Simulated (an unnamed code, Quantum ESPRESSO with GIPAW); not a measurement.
# 77Se and 133Cs NMR of Cs2Se, calculated

The task is to compute the NMR parameters of Cs2Se site by site.

Program: Quantum ESPRESSO with GIPAW 8.0dev (patched build). Level of theory: DFT, PBEsol, plane-wave PAW (pslibrary 1.0.0 recipes), scalar-relativistic, GIPAW; a patched development version of the program. Results are calculated unless marked as measured.

## 1. Set-up

It takes space group P6_3/mmc (No. 194, hexagonal). Conventional cell: a = 6.071 Å, b = 6.071 Å, c = 8.214 Å, α = 90.00°, β = 90.00°, γ = 120.00°. Nearest to Cs lie 5 Se at 3.50 to 4.11 Å and 6 Cs at 4.06 Å. Nearest to Cs lie 6 Se at 4.06 Å and 8 Cs at 4.06 to 4.11 Å. Nearest to Se lie 11 Cs at 3.50 to 4.11 Å. Farther neighbours and most contacts between anions are not listed.

The cell is a computed entry of the Materials Project; it need not be the form that is stable at ambient conditions.

A relaxation of the atoms beforehand (unnamed code) moved none by more than 0.003 Å.

## 2. The SCF step

GIPAW is a response on top of the ground state, so the wavefunctions come first. Their errors pass straight into the induced current, hence the tight threshold. No empty states are asked for: the response is solved without them. The mesh has a spacing of 0.24 Å⁻¹ at most. The PAW files were made with ld1.x from the pslibrary 1.0.0 recipes, with GIPAW reconstruction switched on (the recipe of Cs slightly mended, as the packaged one fails to give a sound file).

scf.in reads:

```
&control
  calculation = 'scf'
  prefix = 'x'
  outdir = './tmp/'
  pseudo_dir = './'
/
&system
  ibrav = 0
  nat = 6
  ntyp = 2
  ecutwfc = 65
  ecutrho = 390
  nbnd = 34
/
&electrons
  conv_thr = 1.0d-10
  mixing_beta = 0.7
  electron_maxstep = 100
/
ATOMIC_SPECIES
  Cs 132.905 Cs.pbesol-spnd-kjpaw_psl.1.0.0-gipaw.UPF
  Se 78.971 Se.pbesol-dn-kjpaw_psl.1.0.0-gipaw.UPF
CELL_PARAMETERS angstrom
  6.07073618 -0.00000000 0.00000000
  -3.03536809 5.25741175 0.00000000
  0.00000000 0.00000000 8.21441100
ATOMIC_POSITIONS crystal
  Cs 0.33333333 0.66666667 0.75000000
  Cs 0.66666667 0.33333333 0.25000000
  Cs 0.00000000 0.00000000 0.50000000
  Cs 0.00000000 0.00000000 0.00000000
  Se 0.33333333 0.66666667 0.25000000
  Se 0.66666667 0.33333333 0.75000000
K_POINTS automatic
  5 5 4 0 0 0
```

Launch:

```sh
$ mpirun -np 4 pw.x -nk 4 -in scf.in > scf.out
```

Output:

```text
using ibrav=0 with symmetry is DISCOURAGED, use correct ibrav instead

     bravais-lattice index     =            0
     lattice parameter (alat)  =      11.4720  a.u.
     unit-cell volume          =    1769.2385 (a.u.)^3
     number of atoms/cell      =            6
     number of atomic types    =            2
     number of electrons       =        68.00
     number of Kohn-Sham states=           34
     kinetic-energy cutoff     =      65.0000  Ry
     charge density cutoff     =     390.0000  Ry
     scf convergence threshold =      1.0E-10
     mixing beta               =       0.7000
     number of iterations used =            8  plain     mixing
     Exchange-correlation= SLA-PW-PSX-PSC
                           (   1   4  10   8   0   0   0)
[...]
Cs                9.00   132.90500     Cs( 1.00)
     Se               16.00    78.97100     Se( 1.00)

     24 Sym. Ops., with inversion, found (12 have fractional translation)
[...]
number of k points=    15
[...]
Dense  grid:   230035 G-vectors     FFT dimensions: (  75,  75, 100)

     Smooth grid:   125305 G-vectors     FFT dimensions: (  60,  60,  80)

     Initial potential from superposition of free atoms

     starting charge      67.8438, renormalised to      68.0000
     Starting wfcs are   38 randomized atomic wfcs

     Self-consistent Calculation

     iteration #  1     ecut=    65.00 Ry     beta= 0.70
     Davidson diagonalization with overlap
     ethr =  1.00E-02,  avg # of iterations =  1.9

     Threshold (ethr) on eigenvalues was too large:
     Diagonalizing with lowered threshold

     Davidson diagonalization with overlap
     ethr =  7.36E-04,  avg # of iterations =  1.9

     total energy              =   -2435.13550448 Ry
     estimated scf accuracy    <       0.45677398 Ry

     iteration #  2     ecut=    65.00 Ry     beta= 0.70
     Davidson diagonalization with overlap
     ethr =  6.72E-04,  avg # of iterations =  4.5

     total energy              =   -2435.22775664 Ry
     estimated scf accuracy    <       0.49647433 Ry

     iteration #  3     ecut=    65.00 Ry     beta= 0.70
[...]
total energy              =   -2435.33745285 Ry
     estimated scf accuracy    <       0.00326097 Ry

[...]
total energy              =   -2435.33848146 Ry
[...]
iteration #  9     ecut=    65.00 Ry     beta= 0.70
     Davidson diagonalization with overlap
     ethr =  2.43E-11,  avg # of iterations =  6.2

     total energy              =   -2435.33848148 Ry
     estimated scf accuracy    <          4.9E-09 Ry

     iteration # 10     ecut=    65.00 Ry     beta= 0.70
     Davidson diagonalization with overlap
     ethr =  7.19E-12,  avg # of iterations =  3.0

     End of self-consistent calculation
     [one-electron energies left out]

!    total energy              =   -2435.33848148 Ry
     total all-electron energy =    -71984.924206 Ry
     estimated scf accuracy    <          8.4E-11 Ry

     The total energy is the sum of the following terms:
     one-electron contribution =    -526.87126867 Ry
     hartree contribution      =     282.37404359 Ry
     xc contribution           =    -140.58863152 Ry
     ewald contribution        =    -347.62677889 Ry
     one-center paw contrib.   =   -1702.62584598 Ry

     convergence has been achieved in  10 iterations
[...]
JOB DONE.
```

It converged in 10 cycles to an estimated accuracy of 8e-11 Ry, on 15 irreducible k-points.

## 3. GIPAW: job nmr

A uniform field breaks periodicity, so gipaw.x applies it as a wave of small q and takes the limit. It solves for the first-order states, builds the induced current and gets the field at each nucleus by Biot–Savart; the PAW spheres add what the smooth waves miss near the nuclei. pawproj makes the reconstruction use the PAW data sets' own projectors.

nmr.in reads:

```
&inputgipaw
  job = 'nmr'
  prefix = 'x'
  tmp_dir = './tmp/'
  restart_mode = 'from_scratch'
  verbosity = 'low'
  q_gipaw = 0.01
  spline_ps = .true.
  conv_threshold = 1.0d-14
  use_nmr_macroscopic_shape = .false.
  pawproj(1) = .true.
  pawproj(2) = .true.
/
```

Launch:

```sh
$ mpirun -np 4 gipaw.x -in nmr.in > nmr.out
```

Output:

```text
[banner, memory and clock lines left out]
[a note of our patched build left out]

     Parallelizing q-star over 1 images

     IMPORTANT: XC functional enforced from input :
     Exchange-correlation= PBESOL
                           (   1   4  10   8   0   0   0)
     Any further DFT definition will be discarded
     Please, verify this is what you really want

[...]
projs nearly linearly dependent: l=0  n1,n2= 1, 2  s=  0.99599683
[...]
WARNING: some symmetry operations do not permute x, y and z, so the susceptibility and the shape term are
     wrong: all shieldings move alike (in wurtzite BN nosym gave 13 and 6 ppm more at 3 and 6 points an axis).
     Run pw.x with nosym, and raise the mesh until the susceptibility stays

     alpha_pv=     90.6931 eV

     spline_ps is .false., expect some extrapolation errors

     q-space interpolation up to    78.00 Rydberg

     GIPAW job: nmr
     NMR macroscopic correction: no
[...]
Computing the magnetic susceptibility     isolve=0    ethr=  0.1000E-13
     Starting from scratch
     k-point #    1 of    15      pool #  1
[...]
End of magnetic susceptibility calculation

     f-sum rule (1st term):
           -60.9182          0.0000          0.0000
             0.0000        -60.9182         -0.0000
             0.0000         -0.0000        -60.9314

     f-sum rule (2nd term):
             0.5106          0.0000          0.0000
             0.0000          0.5106          0.0000
             0.0000         -0.0000          0.5168

     f-sum rule (should be   -60.4052):
           -60.4077          0.0000          0.0000
             0.0000        -60.4077         -0.0000
             0.0000         -0.0000        -60.4146

[... susceptibilities left out ...]
     Contributions to the NMR chemical shifts: -------------------------------

     Macroscopic shape contribution in ppm:                    0.00
             0.0000          0.0000          0.0000
             0.0000          0.0000          0.0000
             0.0000          0.0000          0.0000

     Core contribution in ppm:

     Atom  1  Cs  pos: ( -0.000000  0.577350  1.014837)  core sigma:        5983.18
     Atom  2  Cs  pos: (  0.500000  0.288675  0.338279)  core sigma:        5983.18
     Atom  3  Cs  pos: (  0.000000  0.000000  0.676558)  core sigma:        5983.18
     Atom  4  Cs  pos: (  0.000000  0.000000  0.000000)  core sigma:        5983.18
     Atom  5  Se  pos: ( -0.000000  0.577350  0.338279)  core sigma:        2629.72
     Atom  6  Se  pos: (  0.500000  0.288675  1.014837)  core sigma:        2629.72

     Bare contribution in ppm:

     Atom  1  Cs  pos: ( -0.000000  0.577350  1.014837)  bare sigma:          79.53
[...]
Atom  2  Cs  pos: (  0.500000  0.288675  0.338279)  bare sigma:          79.53
[...]
Atom  3  Cs  pos: (  0.000000  0.000000  0.676558)  bare sigma:          89.87
[...]
Atom  4  Cs  pos: (  0.000000  0.000000  0.000000)  bare sigma:          89.87
[...]
Atom  5  Se  pos: ( -0.000000  0.577350  0.338279)  bare sigma:          55.21
[...]
Atom  6  Se  pos: (  0.500000  0.288675  1.014837)  bare sigma:          55.21
[...]
Diamagnetic contribution in ppm:

     Atom  1  Cs  pos: ( -0.000000  0.577350  1.014837)  dia sigma:         -22.57
[...]
Atom  2  Cs  pos: (  0.500000  0.288675  0.338279)  dia sigma:         -22.57
[...]
Atom  3  Cs  pos: (  0.000000  0.000000  0.676558)  dia sigma:         -22.59
[...]
Atom  4  Cs  pos: (  0.000000  0.000000  0.000000)  dia sigma:         -22.59
[...]
Atom  5  Se  pos: ( -0.000000  0.577350  0.338279)  dia sigma:         317.68
[...]
Atom  6  Se  pos: (  0.500000  0.288675  1.014837)  dia sigma:         317.68
[...]
Paramagnetic contribution in ppm:

     Atom  1  Cs  pos: ( -0.000000  0.577350  1.014837)  para sigma:       -3820.09
[...]
Atom  2  Cs  pos: (  0.500000  0.288675  0.338279)  para sigma:       -3820.09
[...]
Atom  3  Cs  pos: (  0.000000  0.000000  0.676558)  para sigma:       -3363.99
[...]
Atom  4  Cs  pos: (  0.000000  0.000000  0.000000)  para sigma:       -3363.99
[...]
Atom  5  Se  pos: ( -0.000000  0.577350  0.338279)  para sigma:        -991.45
[...]
Atom  6  Se  pos: (  0.500000  0.288675  1.014837)  para sigma:        -991.45
[...]
Paramagnetic US occ-occ contribution in ppm:

     Atom  1  Cs  pos: ( -0.000000  0.577350  1.014837)  para_oo sigma:          -1.96
[...]
Atom  2  Cs  pos: (  0.500000  0.288675  0.338279)  para_oo sigma:          -1.96
[...]
Atom  3  Cs  pos: (  0.000000  0.000000  0.676558)  para_oo sigma:          -0.73
[...]
Atom  4  Cs  pos: (  0.000000  0.000000  0.000000)  para_oo sigma:          -0.73
[...]
Atom  5  Se  pos: ( -0.000000  0.577350  0.338279)  para_oo sigma:           4.41
[...]
Atom  6  Se  pos: (  0.500000  0.288675  1.014837)  para_oo sigma:           4.41
[...]
Paramagnetic US L_R Q_R contribution in ppm:

     Atom  1  Cs  pos: ( -0.000000  0.577350  1.014837)  para_lq sigma:        2651.01
[...]
Atom  2  Cs  pos: (  0.500000  0.288675  0.338279)  para_lq sigma:        2651.01
[...]
Atom  3  Cs  pos: (  0.000000  0.000000  0.676558)  para_lq sigma:        2638.17
[...]
Atom  4  Cs  pos: (  0.000000  0.000000  0.000000)  para_lq sigma:        2638.17
[...]
Atom  5  Se  pos: ( -0.000000  0.577350  0.338279)  para_lq sigma:        -857.55
[...]
Atom  6  Se  pos: (  0.500000  0.288675  1.014837)  para_lq sigma:        -857.55
[...]
Total NMR chemical shifts in ppm: ---------------------------------------
     (adopting the Simpson convention for anisotropy and asymmetry)-----------

     Atom  1  Cs  pos: ( -0.000000  0.577350  1.014837)  Total sigma:        4869.10
          5090.4162         -0.0000         -0.0000
            -0.0000       5090.4162          0.0000
            -0.0000          0.0000       4426.4709

     Cs      1    anisotropy:   -663.95    eta:    0.0000
[...]
Atom  2  Cs  pos: (  0.500000  0.288675  0.338279)  Total sigma:        4869.10
[... its tensor is left out ...]
     Atom  3  Cs  pos: (  0.000000  0.000000  0.676558)  Total sigma:        5323.91
          5299.5058         -0.0000          0.0000
            -0.0000       5299.5058         -0.0000
            -0.0000         -0.0000       5372.7307

     Cs      3    anisotropy:     73.22    eta:    0.0000
[...]
Atom  4  Cs  pos: (  0.000000  0.000000  0.000000)  Total sigma:        5323.91
[... its tensor is left out ...]
     Atom  5  Se  pos: ( -0.000000  0.577350  0.338279)  Total sigma:        1158.03
          1233.1931         -0.0000         -0.0000
            -0.0000       1233.1931         -0.0000
            -0.0000         -0.0000       1007.7030

     Se      5    anisotropy:   -225.49    eta:    0.0000
[...]
Atom  6  Se  pos: (  0.500000  0.288675  1.014837)  Total sigma:        1158.03
[... its tensor is left out ...]
```

The f-sum rule is met to 0.0094 of 60.4 (0.02 %). Converged shieldings require that this miss be small, but a small miss does not prove them. gipaw.x warns that with these symmetry operations the susceptibility and the shape term are unreliable; the other terms are not touched.

From the symmetric part of each tensor, with principal values σ11 ≤ σ22 ≤ σ33: σ_iso is their mean, the span is σ33 − σ11 and the skew 3(σ_iso − σ22)/span. (gipaw.x prints an anisotropy in another convention.)

```csv
site,atom no.,atoms in cell,σ_iso (ppm),span (ppm),skew
Cs(1),1,2,4869,664,-1.00
Cs(2),3,2,5324,73,1.00
Se,5,2,1158.0,225.5,-1.00
```

The macroscopic shape term is switched off. For a spherical sample the valence susceptibility of this run would add about 7 ppm to every site, a rough estimate, since the susceptibility converges slowly and lacks part of the PAW terms, above all in hexagonal and trigonal cells. Differences within the crystal don't depend on it, but shieldings of different compounds can't be compared to better than a few ppm without it.

An axis of order three or more runs through Cs(1), Cs(2) and Se, so two principal values coincide and the skew is ±1. In this run the largest span among the lighter atoms is that of Se (site symmetry -6m2), with principal values 1007.7, 1233.2 and 1233.2 ppm.

How the isotropic values are made up (ppm). The core part is that of the free atom's core; bare is the current of the smooth valence states; the last two are what the PAW spheres add to the diamagnetic and the paramagnetic current:

```csv
site,core,bare,"reconstruction, dia","reconstruction, para"
Cs(1),5983.2,79.5,-22.6,-1171.0
Cs(2),5983.2,89.9,-22.6,-726.5
Se,2629.7,55.2,317.7,-1844.6
```

## 4. Field gradients

133Cs has a quadrupole moment, which couples to the field gradient and broadens the lines. The gradient is a property of the ground-state density and needs no response; it is taken from a second code that counts the whole PAW charge. C_Q = eQV_zz/h, with Q = -0.00343 barn for 133Cs.

This step: DFT, PBEsol, plane-wave PAW, default files (PAW set soft_2), scalar-relativistic, field gradients (unnamed code), on the same atoms.

input.yaml reads:

```yaml
crystal:
  lattice:
    - [6.0707361751, 0.0, 0.0]
    - [-3.0353680875, 5.2574117473, 0.0]
    - [0.0, 0.0, 8.214411]
  atoms:
    - { symbol: Cs, position: [0.3333333333, 0.6666666667, 0.75] }
    - { symbol: Cs, position: [0.6666666667, 0.3333333333, 0.25] }
    - { symbol: Cs, position: [0.0, 0.0, 0.5] }
    - { symbol: Cs, position: [0.0, 0.0, 0.0] }
    - { symbol: Se, position: [0.3333333333, 0.6666666667, 0.25] }
    - { symbol: Se, position: [0.6666666667, 0.3333333333, 0.75] }
kpoints:
  mp_grid: { grid: [5, 5, 4] }
scf:
  occupations: { method: fixed }
hamiltonian:
  xc: pbesol
output:
  forces: false
  stress: false
  efg: { quadrupole_moments_barn: { Cs: -0.00343 } }
```

Launch:

```sh
$ dft run input.yaml --threads 4 --pin off --max-ram 8192MiB --backend cpu --events-out ev --progress --plain --runs-dir out
```

Output:

```text
[... set-up, SCF cycles and energies left out ...]
--- PAW observables at the nuclei: V_zz in 10²¹ V/m², potentials from the cell's mean, atoms counted from 1 ---
  atom   1  Cs V_zz =    +2.724668   η = 0.0000   by run symmetry: allowed   C_q = -0.2260 MHz
  atom   2  Cs V_zz =    +2.724668   η = 0.0000   by run symmetry: allowed   C_q = -0.2260 MHz
  atom   3  Cs V_zz =    +6.945054   η = 0.0000   by run symmetry: allowed   C_q = -0.5760 MHz
  atom   4  Cs V_zz =    +6.945054   η = 0.0000   by run symmetry: allowed   C_q = -0.5760 MHz
  atom   5  Se V_zz =    +1.820423   η = 0.0000   by run symmetry: allowed
  atom   6  Se V_zz =    +1.820423   η = 0.0000   by run symmetry: allowed
[the lines on potentials at the nuclei are left out]
```

Wall time 2.3 s (4 threads); peak memory 0.91 GiB.

The same from gipaw.x, job efg, which warns that it leaves out the neighbours' augmentation charge. V_zz in 10²¹ V/m²:

```csv
site,unnamed code,gipaw.x,"η_Q, first","η_Q, second"
Cs(1),2.725,2.434,0.00,0.00
Cs(2),6.945,6.454,0.00,0.00
Se,1.820,1.920,0.00,0.00
```

Among gradients over 0.05 the ratio is farthest from one on Cs(1), by 11 %; the first column is used below.

Among nuclei of half-integer spin the second-order effect is largest for 133Cs on Cs(2) (spin 7/2, C_Q -0.58 MHz): at 9.4 T it moves the centre of gravity of the MAS line by -0.30 ppm from δ_iso, and by a quarter of that at twice the field, by δ_Q = −(3/40)(C_Q/ν0)²(1 + η²/3)[I(I+1) − 3/4]/[I²(2I−1)²] × 10⁶ ppm with ν0 = 52.9 MHz.

## 5. Sites, surroundings and shifts

Covalently bonded atoms count as neighbours within 1.18 times the sum of their radii. Otherwise a cation's neighbours lie within 1.2 times its shortest bond (1.3 for large cations, each anion's radius taken off where they differ), and an anion's are the cations that count it.

```csv
site,atom no.,atoms in cell,surroundings,bonds (Å),σ_iso (ppm),C_Q (MHz),η_Q
Cs(1),1,2,CsSe5,3.50 to 4.11,4869,-0.23,0.00
Cs(2),3,2,CsSe6,4.062,5324,-0.58,0.00
Se,5,2,bound to Cs11,3.50 to 4.11,1158.0,-,-
```

By surroundings the Cs shieldings are 5-coordinate: 4869; 6-coordinate: 5324 ppm.

Simulated spectrum: 77Se MAS at 15 kHz, 23.5 T (191.7 MHz), lines broadened by 3 ppm; the axis counts ppm from the isotropic position of Se, as −Δσ; rigid lattice, with dipolar and J couplings left out. Lines over 1.5 % of the strongest (ppm: area): 156.5: 0.10, 78.3: 0.21, 0.0: 1.00, -78.3: 0.38, -156.5: 0.03. Spinning sidebands lie 78.3 ppm apart.

Simulated spectrum: 133Cs fast MAS, 23.5 T (132.1 MHz), central transition to second order, lines broadened by 6.5 ppm; the axis counts ppm from the isotropic position of Cs(2), as −Δσ; rigid lattice, with dipolar and J couplings and satellite transitions left out.

offset (ppm), intensity and a bar:
```
      499       0.00 
      482       0.00 
      465       0.02 #
      455       1.00 ##############################
      448       0.10 ###
      433       0.00 
      416       0.00 
      399       0.00 
      384       0.00 
      367       0.00 
      350       0.00 
      334       0.00 
      317       0.00 
      301       0.00 
      284       0.00 
      268       0.00 
      251       0.00 
      234       0.00 
      219       0.00 
      202       0.00 
      185       0.00 
      170       0.00 
      153       0.00 
      136       0.00 
      119       0.00 
      104       0.00 
       87       0.00 
       70       0.00 
       54       0.00 
       37       0.00 
       21       0.01 
        5       0.22 #######
        0       0.99 ##############################
      -12       0.02 
      -29       0.00 
      -44       0.00
```

Most prominent maxima (ppm: height): 455: 1.00, 0: 0.99.

## 6. Outcome

| Item | Value |
| --- | --- |
| 77Se shielding without shape term | 1158.0 ppm |
| 133Cs shielding without shape term | 4869, 5324 ppm |
| 133Cs size of C_Q | 0.23, 0.58 MHz |

In words: 77Se has one site (bound to Cs11), with isotropic shielding 1158.0 ppm (shape term left out). A shift needs a reference, δ = σ_ref − σ, fixed on measured compounds; for 77Se of this kind at this level too few were at hand, or they scattered too widely about a line, so none is given. No sound run at another cutoff or mesh is at hand, so convergence rests on the f-sum rule and on experience with these files. Spin-orbit coupling is missing, which matters for Cs; it can also move field gradients at such atoms, by some per cent and up to a factor of two. The scalar-relativistic files are used with non-relativistic response operators, which weighs most on the heavy atoms' own shieldings. This build of gipaw.x prints that it is not audited and that its numbers are no references by themselves. It also reports spline_ps as false although the input sets it; why was not traced. Without spin-orbit coupling, gradients at and beside the heavy atoms are unsure.

[Banner, clock, file and message-heading lines were taken out of the pw.x and gipaw.x logs.]

[Logs are printed without paths, hosts, clocks, repeated set-up lines and the standing remarks that a program may print on its own settings, such as how far it seeks lower states.]

[Hosts, paths, dates, database ids (printed as entryN), source tags and the programs' standing remarks are cut or masked in the printed files.]

[Where no reference line passes its bar on scatter, no shift is given, so a measured shift of this compound may stand uncompared.]
